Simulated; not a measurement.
**Sb_O in ThGeO4 (I4_1/amd), charge 0**

Wanted: the geometry of Sb_O at charge 0 in ThGeO4 (I4_1/amd), and the states that it brings. We take a cell of 48 host atoms with 1 O taken out and 1 Sb put in.

Calculated with an electronic-structure code; plane-wave PAW DFT, r2SCAN; relaxation and single points of a defect supercell.

**1. The structure**

The cell holds 48 atoms: 8 Th, 8 Ge, 31 O and 1 Sb. Cell: a = 9.781 Å, b = 9.781 Å, c = 10.265 Å, α = 58.3°, β = 58.3°, γ = 63.3°. It derives from ThGeO4 (space group I4_1/amd). Nearest the centre at fractional (0.321, 0.502, 0.498): Sb30 at 0.00 Å, Ge15 at 1.76 Å, Th5 at 2.36 Å, Th2 at 2.50 Å, O19 at 2.64 Å, O41 at 2.78 Å, O47 at 2.98 Å, O34 at 2.98 Å.

Known beforehand: the electronic dielectric constant, (3.93, 3.93, 4.27), and the static one, (14.55, 14.55, 13.71), from a response run on this crystal (DFPT, PBEsol) at that run's own cell.

The cell's shortest repeat is 9.8 Å.

The total moment is held at 1 μB.

**2. Relaxation, r2SCAN**

Each atom starts 0.05 Å or so off its site in a random direction: a symmetric start keeps its symmetry, and would miss off-centre moves and Jahn–Teller distortions. Forces are taken at the zone centre alone. The electron count is odd, so at least one spin is unpaired; this run locks the moment at 1 μB.

File q0_M1.relax/input.yaml:

```yaml
crystal:
  lattice:
    - [0.0, 7.25863161, 6.55568554]
    - [7.25863161, 0.0, 6.55568554]
    - [7.25863161, 7.25863161, 0.0]
  atoms:
    - { symbol: Th, position: [0.0, 0.0, 0.5] }
    - { symbol: Th, position: [0.25, 0.25, 0.75] }
    - { symbol: Th, position: [0.5, 0.5, 0.0] }
    - { symbol: Th, position: [0.75, 0.75, 0.25] }
    - { symbol: Th, position: [0.125, 0.625, 0.375] }
    - { symbol: Th, position: [0.375, 0.875, 0.625] }
    - { symbol: Th, position: [0.625, 0.125, 0.875] }
    - { symbol: Th, position: [0.875, 0.375, 0.125] }
    - { symbol: Ge, position: [0.125, 0.625, 0.875] }
    - { symbol: Ge, position: [0.375, 0.875, 0.125] }
    - { symbol: Ge, position: [0.625, 0.125, 0.375] }
    - { symbol: Ge, position: [0.875, 0.375, 0.625] }
    - { symbol: Ge, position: [0.0, 0.0, 0.0] }
    - { symbol: Ge, position: [0.25, 0.25, 0.25] }
    - { symbol: Ge, position: [0.5, 0.5, 0.5] }
    - { symbol: Ge, position: [0.75, 0.75, 0.75] }
    - { symbol: O, position: [0.00240016, 0.82064224, 0.17935776] }
    - { symbol: O, position: [0.25240016, 0.07064224, 0.42935776] }
    - { symbol: O, position: [0.50240016, 0.32064224, 0.67935776] }
    - { symbol: O, position: [0.75240016, 0.57064224, 0.92935776] }
    - { symbol: O, position: [0.12740016, 0.44564224, 0.87259984] }
    - { symbol: O, position: [0.37740016, 0.69564224, 0.12259984] }
    - { symbol: O, position: [0.62740016, 0.94564224, 0.37259984] }
    - { symbol: O, position: [0.87740016, 0.19564224, 0.62259984] }
    - { symbol: O, position: [0.19564224, 0.87740016, 0.30435776] }
    - { symbol: O, position: [0.44564224, 0.12740016, 0.55435776] }
    - { symbol: O, position: [0.69564224, 0.37740016, 0.80435776] }
    - { symbol: O, position: [0.94564224, 0.62740016, 0.05435776] }
    - { symbol: O, position: [0.07064224, 0.25240016, 0.24759984] }
    - { symbol: O, position: [0.32064224, 0.50240016, 0.49759984] }
    - { symbol: O, position: [0.57064224, 0.75240016, 0.74759984] }
    - { symbol: O, position: [0.82064224, 0.00240016, 0.99759984] }
    - { symbol: O, position: [0.24759984, 0.42935776, 0.25240016] }
    - { symbol: O, position: [0.49759984, 0.67935776, 0.50240016] }
    - { symbol: O, position: [0.74759984, 0.92935776, 0.75240016] }
    - { symbol: O, position: [0.99759984, 0.17935776, 0.00240016] }
    - { symbol: O, position: [0.12259984, 0.80435776, 0.69564224] }
    - { symbol: O, position: [0.37259984, 0.05435776, 0.94564224] }
    - { symbol: O, position: [0.62259984, 0.30435776, 0.19564224] }
    - { symbol: O, position: [0.87259984, 0.55435776, 0.44564224] }
    - { symbol: O, position: [0.05435776, 0.37259984, 0.62740016] }
    - { symbol: O, position: [0.30435776, 0.62259984, 0.87740016] }
    - { symbol: O, position: [0.55435776, 0.87259984, 0.12740016] }
    - { symbol: O, position: [0.80435776, 0.12259984, 0.37740016] }
    - { symbol: O, position: [0.17935776, 0.99759984, 0.82064224] }
    - { symbol: O, position: [0.42935776, 0.24759984, 0.07064224] }
    - { symbol: O, position: [0.67935776, 0.49759984, 0.32064224] }
    - { symbol: O, position: [0.92935776, 0.74759984, 0.57064224] }
  supercell: [1, 1, 1]
  defects: [{ substitution: { at: 29, symbol: Sb } }]
basis:
  ecutwfc: 500
  xc_grid: 2
hamiltonian:
  xc: r2scan
kpoints:
  mp_grid: { grid: [1, 1, 1] }
magnetization:
  spin_polarized: true
  initial_magnetization: 1
  spin_locking: { lock_magnetization: hard }
scf:
  occupations: { method: fixed }
  max_iter: 60
output:
  forces: true
  charged_corrections:
    epsilon: [3.93, 3.93, 4.27]
    static_epsilon: [14.55, 14.55, 13.71]
relax:
  f_tol: 0.02
  max_steps: 80
  random_displacement: { amplitude: 0.05, seed: 8068 }
checkpoint:
  write: "../q0_M1.relax.run"
  compress: false
  write_wavefunctions: true
  write_every: 100000
```

On the command line:

```console
> dft run input.yaml --threads 4 --pin off --max-ram 7536MiB --backend cpu --events-out ev --progress --plain --runs-dir out
```

Numbers of over 12 decimals in the logs are rounded to 6 here.

The program printed:

```text
[... repeated set-up lines and file paths are left out, and long positions are rounded to six places ...]
Warning: This run holds its total moment fixed (magnetization.spin_locking.lock_magnetization: hard) and mixes its density by anderson or broyden (scf.mixing.algorithm, typed or taken by auto). [...]
Engine: dft, aarch64-unknown-linux-gnu
Pseudopotentials: kind: paw
Pseudopotential: Th, paw, valence charge 12, recommended cutoff 500 eV (meta_gga), Th.paw
Pseudopotential: Ge, paw, valence charge 14, recommended cutoff 500 eV (meta_gga), Ge.paw
Pseudopotential: O, paw, valence charge 6, recommended cutoff 500 eV (meta_gga), O.paw
Pseudopotential: Sb, paw, valence charge 15, recommended cutoff 500 eV (meta_gga), Sb.paw
Functional definition: r2SCAN
  parameter k0 = 0.174
  parameter k1 = 0.065
  parameter a1 = 4.9479
  exchange = r2scan_x(k0 = k0, k1 = k1, a1 = a1)
  correlation = r2scan_c
Crystal: 48 atoms, lattice volume = 690.808 Å³
Basis set: ecut = 500 eV, 17567 PW (Γ), exchange–correlation on 144×144×150 points (8 copies of the dense FFT grid, shifted against one another)
Bands: 253, of which v1, the nominal top of the filled ones, is band 205 counted from 1 (204 counted from 0)
Symmetry: 1 space group operations
k-points: 1
Non-local potential: Th, projectors of the file, l = 0: 3, l = 1: 2, l = 2: 2, l = 3: 3
Non-local potential: Ge, projectors of the file, l = 0: 2, l = 1: 2, l = 2: 3, l = 3: 1
Non-local potential: O, projectors of the file, l = 0: 2, l = 1: 2, l = 2: 1
Non-local potential: Sb, projectors of the file, l = 0: 2, l = 1: 2, l = 2: 2, l = 3: 2
PAW form: soft (Blöchl's): semilocal exchange-correlation on the pseudo side does not see the compensation charge
PAW frozen core: Th, regenerated for the run's functional (the file was generated under x = pbe(κ = 0.804, μ = 0.219515), c = pbe(β = 0.066725))
PAW frozen core: Ge, regenerated for the run's functional (the file was generated under x = pbe(κ = 0.804, μ = 0.219515), c = pbe(β = 0.066725))
PAW frozen core: O, regenerated for the run's functional (the file was generated under x = pbe(κ = 0.804, μ = 0.219515), c = pbe(β = 0.066725))
PAW frozen core: Sb, regenerated for the run's functional (the file was generated under x = pbe(κ = 0.804, μ = 0.219515), c = pbe(β = 0.066725))
PAW one-centre angular grid: Th, 974 points (default); XC on 160 Gauss nodes
PAW one-centre angular grid: Ge, 590 points (default); XC on 160 Gauss nodes
PAW one-centre angular grid: O, 302 points (default); XC on 160 Gauss nodes
PAW one-centre angular grid: Sb, 590 points (default); XC on 160 Gauss nodes
Initial density: superposition of atomic densities (chi_scale 0.1, normalization cell, long waves kept (reshape's long-wave potential 0.29 eV rms))
Starting moments: Σ|m| = 1 μB on 48 of 48 sites
Initial wavefunctions: pseudopotential atomic-orbital guess
Functional: x = r2scan, c = r2scan; τ floored in thin density (d = 2e-4 eV/Å³)
SCF iter   1: F=—  HF=-164557.120967 eV  |F-HF|=—  |Δ(HF+E_count)|=         —  Δρ=3.61e-2 (↑3.50e-2 ↓3.61e-2)  dr2=6.63e1  dr2_τ=9.45e-1  dr2_m=1.05e-1  M=1.000 μB ∫|m|=1.080 μB  β_m=1.20  ethr=3.10e-3  ⟨swp⟩=6.0  Hψ=1892  notcnv=0  defer=92
preconditioner: auto → Resta (q_TF=auto, 2.500 Å⁻¹)  ε∞=4.0  [insulator: Δε(μ)=0.081 eV  Ē_g=15.958 eV  n_scr=172 (ndim 8)  ℏωp=27.6 eV  f_vac=0.000  ε∞_Penn≈4.0]
spin=Collinear: Resta preconditioning applied to the charge; magnetization (m = ρ↑ − ρ↓) channel mixes plain (no charge-response kernel on spin).
SCF iter   2: F=—  HF=-164548.412337 eV  |F-HF|=—  |Δ(HF+E_count)|=    8.71e0  Δρ=2.51e-2 (↑2.50e-2 ↓2.51e-2)  dr2=2.45e1  dr2_τ=1.03e-1  dr2_m=1.62e-1  M=1.000 μB ∫|m|=1.253 μB  β_m=1.20  ethr=3.10e-3  ⟨swp⟩=3.0  Hψ=802  notcnv=0  defer=92  κ⁻¹=1.0e0(r=1)
SCF iter   3: F=—  HF=-164545.985981 eV  |F-HF|=—  |Δ(HF+E_count)|=    2.43e0  Δρ=1.40e-2 (↑1.32e-2 ↓1.40e-2)  dr2=4.91e0  dr2_τ=6.58e-2  dr2_m=1.55e-1  M=1.000 μB ∫|m|=1.362 μB  β_m=1.20  ethr=3.10e-3  ⟨swp⟩=5.0  Hψ=1339  notcnv=0  defer=91  κ⁻¹=1.6e-1(r=2)
SCF iter   4: F=—  HF=-164545.953139 eV  |F-HF|=—  |Δ(HF+E_count)|=   3.28e-2  Δρ=7.05e-3 (↑7.02e-3 ↓7.05e-3)  dr2=1.07e0  dr2_τ=1.61e-2  dr2_m=3.87e-3  M=1.000 μB ∫|m|=1.227 μB  β_m=1.20  ethr=1.20e-3  ⟨swp⟩=4.0  Hψ=760  notcnv=0  defer=92  κ⁻¹=2.6e-2(r=3)
SCF iter   5: F=—  HF=-164545.987460 eV  |F-HF|=—  |Δ(HF+E_count)|=   3.43e-2  Δρ=3.23e-3 (↑3.23e-3 ↓3.23e-3)  dr2=2.80e-1  dr2_τ=3.54e-3  dr2_m=1.10e-3  M=1.000 μB ∫|m|=1.160 μB  β_m=1.20  ethr=2.62e-4  ⟨swp⟩=4.0  Hψ=623  notcnv=0  defer=93  κ⁻¹=6.4e-3(r=4)
SCF iter   6: F=—  HF=-164546.000468 eV  |F-HF|=—  |Δ(HF+E_count)|=   1.30e-2  Δρ=1.56e-3 (↑1.42e-3 ↓1.56e-3)  dr2=7.06e-2  dr2_τ=5.33e-4  dr2_m=1.22e-3  M=1.000 μB ∫|m|=1.148 μB  β_m=1.20  ethr=6.85e-5  ⟨swp⟩=3.0  Hψ=948  notcnv=0  defer=93  κ⁻¹=9.3e-4(r=5)
SCF iter   7: F=—  HF=-164546.007283 eV  |F-HF|=—  |Δ(HF+E_count)|=   6.82e-3  Δρ=7.19e-4 (↑7.02e-4 ↓7.19e-4)  dr2=1.21e-2  dr2_τ=1.31e-4  dr2_m=1.29e-4  M=1.000 μB ∫|m|=1.153 μB  β_m=1.20  ethr=1.73e-5  ⟨swp⟩=4.5  Hψ=669  notcnv=0  defer=93  κ⁻¹=3.0e-4(r=6)
SCF iter   8: F=—  HF=-164546.010337 eV  |F-HF|=—  |Δ(HF+E_count)|=   3.05e-3  Δρ=4.02e-4 (↑3.97e-4 ↓4.02e-4)  dr2=3.33e-3  dr2_τ=4.54e-5  dr2_m=4.10e-5  M=1.000 μB ∫|m|=1.154 μB  β_m=1.20  ethr=2.97e-6  ⟨swp⟩=3.5  Hψ=811  notcnv=0  defer=93  κ⁻¹=4.2e-5(r=7)
SCF iter   9: F=—  HF=-164546.011135 eV  |F-HF|=—  |Δ(HF+E_count)|=   7.98e-4  Δρ=1.74e-4 (↑1.74e-4 ↓1.71e-4)  dr2=5.97e-4  dr2_τ=9.01e-6  dr2_m=5.53e-6  M=1.000 μB ∫|m|=1.151 μB  β_m=1.20  ethr=8.13e-7  ⟨swp⟩=2.0  Hψ=904  notcnv=0  defer=93  κ⁻¹=1.0e-5(r=8)
SCF iter  10: F=—  HF=-164546.011429 eV  |F-HF|=—  |Δ(HF+E_count)|=   2.94e-4  Δρ=7.49e-5 (↑6.98e-5 ↓7.49e-5)  dr2=1.27e-4  dr2_τ=1.57e-6  dr2_m=1.48e-6  M=1.000 μB ∫|m|=1.151 μB  β_m=1.20  ethr=1.46e-7  ⟨swp⟩=2.0  Hψ=657  notcnv=0  defer=93  κ⁻¹=5.9e-6(r=8)
SCF iter  11: F=—  HF=-164546.011476 eV  |F-HF|=—  |Δ(HF+E_count)|=   4.63e-5  Δρ=3.40e-5 (↑3.40e-5 ↓3.30e-5)  dr2=2.49e-5  dr2_τ=3.54e-7  dr2_m=3.12e-7  M=1.000 μB ∫|m|=1.151 μB  β_m=1.20  ethr=3.09e-8  ⟨swp⟩=2.0  Hψ=810  notcnv=0  defer=93  κ⁻¹=6.0e-6(r=8)
SCF iter  12: F=-164546.011491 eV  HF=-164546.011488 eV  |F-HF|=2.84e-6  |Δ(HF+E_count)|=   1.26e-5  Δρ=1.67e-5 (↑1.67e-5 ↓1.67e-5)  dr2=5.58e-6  dr2_τ=9.00e-8  dr2_m=3.20e-8  M=1.000 μB ∫|m|=1.151 μB  ethr=2.44e-9  ⟨swp⟩=4.0  Hψ=1563  notcnv=0
SCF 1 converged in 12 iterations: F = -164546.011491 eV  dr2 = 5.58e-6
  greatest PAW one-centre occupation: 1.003 electrons in one spin orbital (limit 2), on the Sb atom at site 29 (counted from 0), in its partial waves of l = 2
[...]
relax step  14: F+E_penalty+E_count = -164559.86047413 eV  Δ(F+E_penalty+E_count) = -4.200e-2 eV  max|allowed force component| = 5.080e-2 eV/Å  Δτ_max = 0.0523 Å  (11 SCF iters, accepted)
relax step  15: F+E_penalty+E_count = -164559.86154349 eV  Δ(F+E_penalty+E_count) = -1.069e-3 eV  max|allowed force component| = 3.488e-2 eV/Å  Δτ_max = 0.0201 Å  (9 SCF iters, accepted)
SCF iter   1: F=—  HF=-164559.861414 eV  |F-HF|=—  |Δ(HF+E_count)|=         —  Δρ=2.51e-4 (↑2.46e-4 ↓2.51e-4)  dr2=6.17e-4  dr2_τ=2.71e-3  dr2_m=1.14e-5  M=1.000 μB ∫|m|=1.179 μB  β_m=1.20  ethr=1.36e-6  ⟨swp⟩=5.0  Hψ=1066  notcnv=0  defer=93
SCF iter   2: F=—  HF=-164559.862114 eV  |F-HF|=—  |Δ(HF+E_count)|=   7.00e-4  Δρ=1.68e-4 (↑1.68e-4 ↓1.68e-4)  dr2=2.94e-4  dr2_τ=5.17e-6  dr2_m=2.25e-7  M=1.000 μB ∫|m|=1.179 μB  β_m=1.20  ethr=1.51e-7  ⟨swp⟩=2.0  Hψ=855  notcnv=0  defer=93  κ⁻¹=1.0e0(r=1)
SCF iter   3: F=—  HF=-164559.862119 eV  |F-HF|=—  |Δ(HF+E_count)|=   5.44e-6  Δρ=1.01e-4 (↑1.00e-4 ↓1.01e-4)  dr2=1.11e-4  dr2_τ=2.15e-6  dr2_m=4.29e-8  M=1.000 μB ∫|m|=1.179 μB  β_m=1.20  ethr=7.20e-8  ⟨swp⟩=2.0  Hψ=424  notcnv=0  defer=86  κ⁻¹=1.7e-2(r=2)
SCF iter   4: F=—  HF=-164559.862129 eV  |F-HF|=—  |Δ(HF+E_count)|=   1.01e-5  Δρ=1.91e-5 (↑1.89e-5 ↓1.91e-5)  dr2=8.75e-6  dr2_τ=9.74e-8  dr2_m=3.07e-8  M=1.000 μB ∫|m|=1.179 μB  β_m=1.20  ethr=2.72e-8  ⟨swp⟩=2.0  Hψ=813  notcnv=0  defer=86  κ⁻¹=6.4e-4(r=3)
SCF iter   5: F=—  HF=-164559.861950 eV  |F-HF|=—  |Δ(HF+E_count)|=   1.79e-4  Δρ=1.11e-5 (↑1.11e-5 ↓1.07e-5)  dr2=2.67e-6  dr2_τ=2.72e-8  dr2_m=1.35e-8  M=1.000 μB ∫|m|=1.179 μB  β_m=1.20  ethr=2.14e-9  ⟨swp⟩=2.0  Hψ=813  notcnv=0  defer=86  κ⁻¹=3.1e-4(r=4)
SCF iter   6: F=—  HF=-164559.861950 eV  |F-HF|=—  |Δ(HF+E_count)|=   6.09e-7  Δρ=5.53e-6 (↑5.12e-6 ↓5.53e-6)  dr2=4.32e-7  dr2_τ=6.66e-9  dr2_m=5.40e-9  M=1.000 μB ∫|m|=1.179 μB  β_m=1.20  ethr=6.52e-10  ⟨swp⟩=2.0  Hψ=813  notcnv=0  defer=86  κ⁻¹=8.2e-5(r=5)
SCF iter   7: F=—  HF=-164559.861951 eV  |F-HF|=—  |Δ(HF+E_count)|=   1.47e-7  Δρ=2.46e-6 (↑2.46e-6 ↓2.35e-6)  dr2=9.14e-8  dr2_τ=1.59e-9  dr2_m=7.22e-10  M=1.000 μB ∫|m|=1.179 μB  β_m=1.20  ethr=2.44e-11  ⟨swp⟩=2.5  Hψ=1710  notcnv=0  κ⁻¹=1.8e-5(r=6)
SCF iter   8: F=-164559.861951 eV  HF=-164559.861951 eV  |F-HF|=2.06e-8  |Δ(HF+E_count)|=   6.17e-8  Δρ=1.13e-6 (↑1.12e-6 ↓1.13e-6)  dr2=2.25e-8  dr2_τ=3.98e-10  dr2_m=1.19e-10  M=1.000 μB ∫|m|=1.179 μB  ethr=2.24e-11  ⟨swp⟩=4.0  Hψ=1297  notcnv=0
SCF 16 converged in 8 iterations: F = -164559.861951 eV  dr2 = 2.25e-8
relax step  16: F+E_penalty+E_count = -164559.86195073 eV  Δ(F+E_penalty+E_count) = -4.072e-4 eV  max|allowed force component| = 6.850e-3 eV/Å  Δτ_max = 0.0074 Å  (8 SCF iters, accepted)
NSCF: frozen V_eff on 1 k-points
the band table was solved once a step of the walk had ended and its energy, with any forces and stress, was formed, with the checks that follow a solve (2340 applications of the Hamiltonian). They found nothing against the state; [...]
iter 1 solved again at ethr=5.50e-12 eV; its pass at ethr=3.10e-3 eV (dr2=2.25e-8 eV) is discarded
SCF iter   1: F=—  HF=-164559.861951 eV  |F-HF|=—  |Δ(HF+E_count)|=         —  Δρ=1.13e-6 (↑1.12e-6 ↓1.13e-6)  dr2=2.25e-8  dr2_τ=3.97e-10  dr2_m=1.19e-10  M=1.000 μB ∫|m|=1.179 μB  β_m=1.20  ethr=5.50e-12  ⟨swp⟩=1.0  Hψ=1404  notcnv=0
SCF iter   2: F=-164559.861951 eV  HF=-164559.861951 eV  |F-HF|=1.30e-8  |Δ(HF+E_count)|=   1.04e-8  Δρ=8.35e-7 (↑8.32e-7 ↓8.35e-7)  dr2=1.31e-8  dr2_τ=2.01e-10  dr2_m=6.25e-12  M=1.000 μB ∫|m|=1.179 μB  ethr=5.49e-12  ⟨swp⟩=2.5  Hψ=921  notcnv=0
SCF 17 converged in 2 iterations: F = -164559.861951 eV  dr2 = 1.31e-8
NSCF: frozen V_eff on 1 k-points
the band table was solved once a step of the walk had ended and its energy, with any forces and stress, was formed, with the checks that follow a solve (1600 applications of the Hamiltonian). They found nothing against the state; [...]
SCF converged after 2 iterations
Stability not checked: this state was not tested for a lower state beside it, because the mixer in use, unlike msr1, does not test its closes by its own steps (another_mixer; see scf.mixing.algorithm and scf.lower_state_search)
Magnetization: 1.0000 μB (205.0000 up, 204.0000 down)
Absolute magnetization: 1.1895 μB (∫|ρ↑−ρ↓|, with the PAW one-centre terms)
Spin contamination: 0.0074 ħ² per cell (⟨S²⟩ above its minimum at these occupations)
Per-site moments (μB) at R_I (Å): [(0.000330119, 0.968934), (0.011485, 0.952633), (-0.00213228, 0.967589), [... 45 left out ...]
Free energy (F): -164559.861951 eV
Harris-Foulkes:  -164559.861951 eV  (|F-HF|=1.30e-8)
Internal energy: -164559.861951 eV  (E = F + TS)
E sigma→0 (E₀):  -164559.861951 eV
Fermi energy:    10.002683 (↑ 10.002683, ↓ 9.846658) eV
--- Per-component energies (eV) ---
  E_band       = -1803.325002
  E_kinetic    = 8413.308181
  E_local      = -37557.542677  (includes V_loc(G=0)·N_el)
  E_nonlocal   = 6495.046185
  E_hartree    = 15352.596498
  E_xc         = -5956.960194
  E_vxc        = -5511.717192  (∫ρ·V_xc dr)
  E_paw        = -122481.944842  (= ΣΔE_a)
  E_vpaw       = -4677.155929  (= ΣTr[D̂ρ^β])
  E_aug_tail   = 0.031976  (compensation charges beyond the density's cutoff)
  E_vtau       = 329.511601  (kinetic-family band-sum trace: ∫τ·v_τ [+ j·A + Jᵃ·Aᵃ] dr)
  E_ewald      = -28816.409214
  E_core_change = -7.987864  (= ΣΔE_core)
  E_smearing   = -0.000000  (= −TS)
  E_closure    = -0.000000  (closes the sum)
  Σ components = -164559.861951   (vs F -164559.861951, Δ=0.00e0)
--- Forces (eV/Å), atoms counted from 1 ---
  atom   1  Th     0.00088964    -0.00163149    -0.00232152
  atom   2  Th     0.00261889     0.00325368    -0.00447707
  [... 2 atoms left out ...]
  atom   5  Th    -0.00055443    -0.00019323     0.00686361
  [... 9 atoms left out ...]
  atom  15  Ge    -0.00003648    -0.00328077    -0.00171784
  [... 3 atoms left out ...]
  atom  19  O     -0.00158452    -0.00052892     0.00047063
  [... 1 atom left out ...]
  atom  21  O     -0.00051863     0.00087847     0.00143351
  atom  22  O      0.00170750    -0.00168475    -0.00270474
  [... 7 atoms left out ...]
  atom  30  Sb     0.00607000     0.00507115     0.00000106
  [... 3 atoms left out ...]
  atom  34  O      0.00173628    -0.00003389     0.00141805
  [... 6 atoms left out ...]
  atom  41  O     -0.00264670     0.00236451     0.00483326
  [... 5 atoms left out ...]
  atom  47  O     -0.00347433    -0.00139263    -0.00626688
  [... 1 atom left out ...]
  max |Σ_I F_I| component: 9.04e-4 eV/Å
--- Band table (eV) ---
  k-point 0 ↑: bands = ["-29.6795", "-29.6303", "-29.5282", "-29.5215", [... 245 left out ...] "14.4427", "14.4495", "14.4610", "14.4841"]
  k-point 0 ↓: bands = ["-29.6685", "-29.6304", "-29.5297", "-29.5213", [... 245 left out ...] "14.4487", "14.4553", "14.4666", "14.4869"]
--- Relaxed structure (16 steps of the walk, 15 accepted, 0 SCFs on fresh bases) ---
  F+E_penalty+E_count = -164559.86195073 eV   max|allowed force component| = 6.850e-3 eV/Å
  atoms:
    - { symbol: Th, position: [-0.009310, 0.008763, 0.508132] }
    - { symbol: Th, position: [0.251779, 0.244258, 0.754025] }
    [... 2 atoms left out ...]
    - { symbol: Th, position: [0.084714, 0.650108, 0.378705] }
    [... 9 atoms left out ...]
    - { symbol: Ge, position: [0.552792, 0.476531, 0.509167] }
    [... 3 atoms left out ...]
    - { symbol: O, position: [0.497766, 0.319262, 0.704202] }
    [... 1 atom left out ...]
    - { symbol: O, position: [0.124275, 0.447761, 0.864390] }
    - { symbol: O, position: [0.340248, 0.734349, 0.097208] }
    [... 7 atoms left out ...]
    - { symbol: Sb, position: [0.429261, 0.470063, 0.363516] }
    [... 3 atoms left out ...]
    - { symbol: O, position: [0.513725, 0.670255, 0.508897] }
    [... 6 atoms left out ...]
    - { symbol: O, position: [0.049429, 0.379478, 0.635676] }
    [... 5 atoms left out ...]
    - { symbol: O, position: [0.756005, 0.466438, 0.349918] }
    [... 1 atom left out ...]
```

Run time: 5.8 min. Hardware: 4 threads of Arm Neoverse V1, shared host; peak memory 2 GiB; 23 min of CPU time.

Step by step:

```csv
step,energy less that of the first step (eV),largest force component (eV/Å)
1,0.0000,22.2096
2,-7.8311,7.8775
3,-11.2907,2.0599
4,-12.3929,0.8374
5,-12.8492,0.5061
6,-13.0919,0.3548
7,-13.2492,0.3500
8,-13.4024,0.3592
9,-13.5499,0.3452
10,-13.6670,0.4095
11,-13.7837,0.2957
12,-13.8070,0.5949
13,-13.7652,0.5323
14,-13.8490,0.0508
15,-13.8501,0.0349
16,-13.8505,0.0069
```

Relaxation step 13 was tried and not accepted.

The atoms that moved most (Å, from the sites as typed, ahead of the random displacement, the mean shift of all atoms taken out):

```csv
atom,dx,dy,dz,length
Sb30,-1.214,-0.184,0.497,1.324
O47,-0.019,0.770,0.295,0.824
O39,-0.550,0.020,-0.042,0.552
Ge15,-0.110,0.451,0.189,0.501
O22,0.091,-0.453,0.007,0.462
Th5,0.203,-0.265,-0.103,0.349
O33,0.106,-0.273,-0.089,0.306
O40,0.297,0.036,-0.020,0.300
```

The largest force component ends at 0.0068 eV/Å, within the tolerance of 0.02 eV/Å. The energy fell by 13.85 eV, counted from the randomly displaced start.

Neighbours of Sb30 at the end:

```csv
atom,distance (Å)
Ge15,2.401
O22,2.824
O26,2.872
O39,2.976
Th5,2.981
O33,3.019
O47,3.110
Ge11,3.131
```

(Continued in part 2 of 2.)

[Logs are printed without paths, hosts, clocks, repeated set-up lines and the standing remarks that a program may print on its own settings, such as how far it seeks lower states.]

[Hosts, paths, dates, database ids (printed as entryN), source tags and the programs' standing remarks are cut or masked in the printed files.]

[A defect's name tells the site on which it was built; relaxed atoms can leave that site.]

[For some hosts the program warned that the k-mesh of the response run may be too coarse for force constants and the static dielectric constant; such warnings are not shown here.]
